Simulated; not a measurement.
Rows from a G0W0 calculation on CsSnBr3 (Pm-3m) (G0W0 on PBE, plane waves, PAW; 4×4×4 mesh, 455 empty bands, screening to 102 eV, plasmon pole), in eV. Spin-orbit coupling is left out.

```tsv
row	k	band	start	Σx	Σc at the solution	Vxc
A	(-0.500, -0.500, -0.500)	v2	2.221	-19.622	2.871	-15.846
B	(-0.500, -0.500, -0.500)	c1	5.270	-8.059	-3.374	-11.637
C	(-0.500, -0.500, -0.500)	v1	4.893	-18.047	0.429	-17.398
```

**Question.** Give the quasiparticle energies and the shift of each level.

The quasiparticle equation reads E = start + Σx + Σc(E) − Vxc.

```tsv
row	E (eV)	shift (eV)
A	1.315	−0.905
B	5.474	+0.204
C	4.673	−0.220
```

The gap over the computed points goes from 0.38 eV to 0.80 eV.

Limits: not at the basis limit; mesh may overstate the screening; no spin-orbit coupling; coarse k mesh.

The run (G0W0, PBE, CsSnBr3, 5 atoms, k-mesh 4×4×4, cutoff 420 eV, 455 empty bands, screening cutoff 102 eV, plasmon pole) took 19 s on 1 × NVIDIA H100 80GB HBM3 (shared by up to 6 runs) with 3 threads of AMD EPYC 7R13 (Zen 3), shared host.

[Paths, hosts, dates, memory and timing lines, banners, echoed tables and standing remarks are left out of the program output.]

[Logs are printed without paths, hosts, clocks, repeated set-up lines and the standing remarks that a program may print on its own settings, such as how far it seeks lower states.]

[Runs of the session that timed out or met a known fault of the program may be left out.]

[Cells called generated may have been cut or substituted from an entry of the Crystallography Open Database or the Materials Project.]

[Hosts, paths, dates, database ids (printed as entryN), source tags and the programs' standing remarks are cut or masked in the printed files.]
